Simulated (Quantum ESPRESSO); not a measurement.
# Bands by layer and vacuum level of trilayer T-PtS2, part 2 of 2

Wanted: the bands by layer, the work function or ionisation potential, and valence spectra of trilayer T-PtS2.

Quantum ESPRESSO 7.5; DFT, PBEsol, plane waves, ultrasoft GBRV pseudopotentials, scalar-relativistic (the session's first sound run).

So far. Step 2 (The crystal that the slab is cut from): At this level the gap is 0.85 eV on the k-mesh of the self-consistent run, which can miss the band edges. Step 3 (Relaxing the atoms): Moves this large partly reflect the lattice, which isn't this functional's own: the parent crystal stands at 5.9 GPa.

## (6) Bands by layer (continued)

States with weight above 0.08 nearest the zero at K of the zone, within the window kept, -7.8 to 4.7 eV (levels that the program groups as degenerate share a row):

```
E (eV)  weight, total  weight, top  weight, middle
 -3.81           1.00         0.50            0.00
 -3.81           1.00         0.49            0.02
 -3.44           1.00         0.39            0.23
 -2.81           1.00         0.27            0.45
 -2.39           2.00         0.42            1.16
 -2.08           2.00         0.87            0.27
 -1.77           2.00         0.73            0.55
  0.51           2.00         0.67            0.66
  1.25           2.00         0.83            0.35
  2.08           2.00         0.52            0.96
```

States with weight above 0.08 nearest the zero at Γ of the zone, within the window kept, -7.8 to 4.7 eV (levels that the program groups as degenerate share a row):

```
E (eV)  weight, total  weight, top  weight, middle
 -2.48           1.00         0.19            0.63
 -2.00           2.00         0.33            1.34
 -1.99           2.00         1.00            0.01
 -1.63           2.00         0.98            0.04
 -1.44           2.00         0.69            0.62
 -0.87           1.00         0.28            0.43
  0.00           1.00         0.26            0.48
  1.45           2.00         0.45            1.09
  2.02           2.00         0.96            0.08
  2.48           2.00         0.59            0.82
```

States with weight above 0.08 nearest the zero at M of the zone, within the window kept, -7.8 to 4.7 eV (levels that the program groups as degenerate share a row):

```
E (eV)  weight, total  weight, top  weight, middle
 -2.95           1.00         0.48            0.04
 -2.88           1.00         0.49            0.02
 -2.30           1.00         0.34            0.32
 -1.58           1.00         0.27            0.47
  1.08           1.00         0.24            0.52
  1.16           1.00         0.25            0.50
  1.72           1.00         0.48            0.05
  1.81           1.00         0.48            0.04
  1.98           1.00         0.28            0.43
  2.46           1.00         0.28            0.43
```

## (7) With spin–orbit coupling: self-consistent run

This step: DFT, PBEsol, plane waves, norm-conserving PseudoDojo pseudopotentials, with spin-orbit coupling (Quantum ESPRESSO 7.5).

Spin–orbit coupling splits and shifts levels of heavy atoms, so the bands are solved again with spinors.

The input, scf.in:

```
&control
  calculation = 'scf'
  prefix = 'pes'
  outdir = './tmp'
  pseudo_dir = './pp'
  tprnfor = .true.
/
&system
  ibrav = 0
  nat = 9
  ntyp = 2
  ecutwfc = 84.0
  ecutrho = 336.0
  occupations = 'smearing'
  nbnd = 110
  smearing = 'fd'
  degauss = 0.00147
  noncolin = .true.
  lspinorb = .true.
/
&electrons
  conv_thr = 5.4e-08
  mixing_beta = 0.3
  electron_maxstep = 120
  mixing_mode = 'local-TF'
/
ATOMIC_SPECIES
S 32.0600 S.upf
Pt 195.0840 Pt.upf
CELL_PARAMETERS angstrom
 3.543200190 0.000000000 0.000000000
 -1.771600100 3.068499950 0.000000000
 0.000000000 0.000000000 27.365215760
ATOMIC_POSITIONS crystal
S 0.333333330 0.666666670 0.708480240
Pt 0.000000000 0.000000000 0.663784680
S 0.666666670 0.333333330 0.620349480
S 0.333333330 0.666666670 0.543711340
Pt 0.000000000 0.000000000 0.500000000
S 0.666666670 0.333333330 0.456288660
S 0.333333330 0.666666670 0.379650520
Pt 0.000000000 0.000000000 0.336215320
S 0.666666670 0.333333330 0.291519760
K_POINTS automatic
12 12 1 0 0 0
```

Run with:

```sh
OMP_NUM_THREADS=1 mpirun -n 4 pw.x -nk 4 -in scf.in > scf.out
```

Elapsed: 25 min, on 4 MPI ranks of Intel Xeon Platinum 8259CL at 2.50GHz (Skylake/Cascade Lake), shared host; 1.7 h of CPU time.

This step gave:

* free energy: -12478.4154 eV
* Fermi energy: 4.148 eV
* gap on the k-mesh: 0.4450 eV

## (8) With spin–orbit coupling: planar potential

The input, pp.in:

```
&inputpp
  prefix = 'pes'
  outdir = './tmp'
  filplot = 'v.dat'
  plot_num = 11
/
```

The input, average.in:

```
1
v.dat
1.0
400
3
3.779
```

Run with:

```sh
OMP_NUM_THREADS=1 pp.x -in pp.in > pp.out
OMP_NUM_THREADS=1 average.x < average.in > average.out
```

Run time: 4.1 s. Hardware: 1 MPI rank.

This step gave:

```
ionisation potential, upper face                                    : 5.221 eV
upper vacuum level less the lowest empty level (Kohn–Sham affinity) : 4.776 eV
ionisation potential, lower face                                    : 5.221 eV
```

The planar mean, electrostatic potential oscillates, so the rows of the table below give means over windows of 1.51 Å about each position, cut where the curve ends. Its maxima inside the range that stand out by 2 % of the span (Å: eV): 8.5: -9.57, 9.9: -10.3, 11.4: 1.97, 12.9: -10.2, 14.4: -10.2, 15.9: 1.97, 17.4: -10.3, 18.9: -9.57. Its minima: 8.1: -11.8, 9.2: -24.2, 10.3: -12.1, 12.6: -12.1, 13.7: -24.4, 14.8: -12.1, 17.0: -12.1, 18.1: -24.2, 19.3: -11.8.

From the valence-band maximum. Planar mean, electrostatic potential against z; means over each step:

z (Å), planar mean, electrostatic potential (eV) and a bar from the least value:
```
     0.76        5.2 ##############################
     2.27        5.2 ##############################
     3.78        5.2 ##############################
     5.29        5.2 ##############################
     6.80        2.9 ###########################
     8.31      -12.0 #####
     9.82      -15.3 
    11.33       -1.6 ####################
    12.84      -12.9 ####
    14.35      -14.9 #
    15.86       -1.5 ####################
    17.37      -13.4 ###
    18.88      -14.1 ##
    20.39        1.5 #########################
    21.90        5.2 ##############################
    23.41        5.2 ##############################
    24.92        5.2 ##############################
    26.43        5.2 ##############################
```

## (9) With spin–orbit coupling

The input, bands.in:

```
&control
  calculation = 'bands'
  prefix = 'pes'
  outdir = './tmp'
  pseudo_dir = './pp'
  verbosity = 'high'
/
&system
  ibrav = 0
  nat = 9
  ntyp = 2
  ecutwfc = 84.0
  ecutrho = 336.0
  occupations = 'smearing'
  nbnd = 110
  smearing = 'fd'
  degauss = 0.00147
  noncolin = .true.
  lspinorb = .true.
/
&electrons
  conv_thr = 5.4e-08
  mixing_beta = 0.3
  electron_maxstep = 120
  mixing_mode = 'local-TF'
  diago_full_acc = .true.
/
ATOMIC_SPECIES
S 32.0600 S.upf
Pt 195.0840 Pt.upf
CELL_PARAMETERS angstrom
 3.543200190 0.000000000 0.000000000
 -1.771600100 3.068499950 0.000000000
 0.000000000 0.000000000 27.365215760
ATOMIC_POSITIONS crystal
S 0.333333330 0.666666670 0.708480240
Pt 0.000000000 0.000000000 0.663784680
S 0.666666670 0.333333330 0.620349480
S 0.333333330 0.666666670 0.543711340
Pt 0.000000000 0.000000000 0.500000000
S 0.666666670 0.333333330 0.456288660
S 0.333333330 0.666666670 0.379650520
Pt 0.000000000 0.000000000 0.336215320
S 0.666666670 0.333333330 0.291519760
K_POINTS crystal
61
 0.33333333 0.33333333 0.00000000 1
 0.31666667 0.31666667 0.00000000 1
 0.30000000 0.30000000 0.00000000 1
 0.28333333 0.28333333 0.00000000 1
 0.26666667 0.26666667 0.00000000 1
 0.25000000 0.25000000 0.00000000 1
 ! [... 53 more points ...]
 0.34166667 0.31666667 0.00000000 1
 0.33333333 0.33333333 0.00000000 1
```

Run with:

```sh
OMP_NUM_THREADS=1 mpirun -n 4 pw.x -nk 4 -in bands.in > bands.out
```

Run time: 3.7 min. Hardware: 4 MPI ranks.

The run was cut off at its time limit.

## (10) Summary of results

```json
{
 "ionisation potential": "5.22 eV",
 "electron affinity (Kohn–Sham)": "4.86 eV"
}
```

**Reading.** The valence top of trilayer T-PtS2 lies 5.22 eV below the vacuum and the lowest empty level 4.86 eV without spin–orbit coupling (5.22 and 4.78 eV with it). The gap on the path is indirect, between two points on the line from K to Γ. The in-plane lattice is the parent's, not this functional's own, and band edges are sensitive to such strain. Where the k-mesh misses a band edge that the path finds, ionisation potential and affinity are moved to the path's edges (step: bands potential). The affinity uses the Kohn–Sham gap, which is too small, so the true affinity is lower and the true ionisation potential usually higher.

[Logs are printed without paths, hosts, clocks, repeated set-up lines and the standing remarks that a program may print on its own settings, such as how far it seeks lower states.]

[Hosts, paths, dates, database ids (printed as entryN), source tags and the programs' standing remarks are cut or masked in the printed files.]

[Maps of the electrostatic potential energy from the unnamed code leave out the sawtooth potential of an applied field or a dipole correction, so their vacuum need not be flat; work functions include it.]
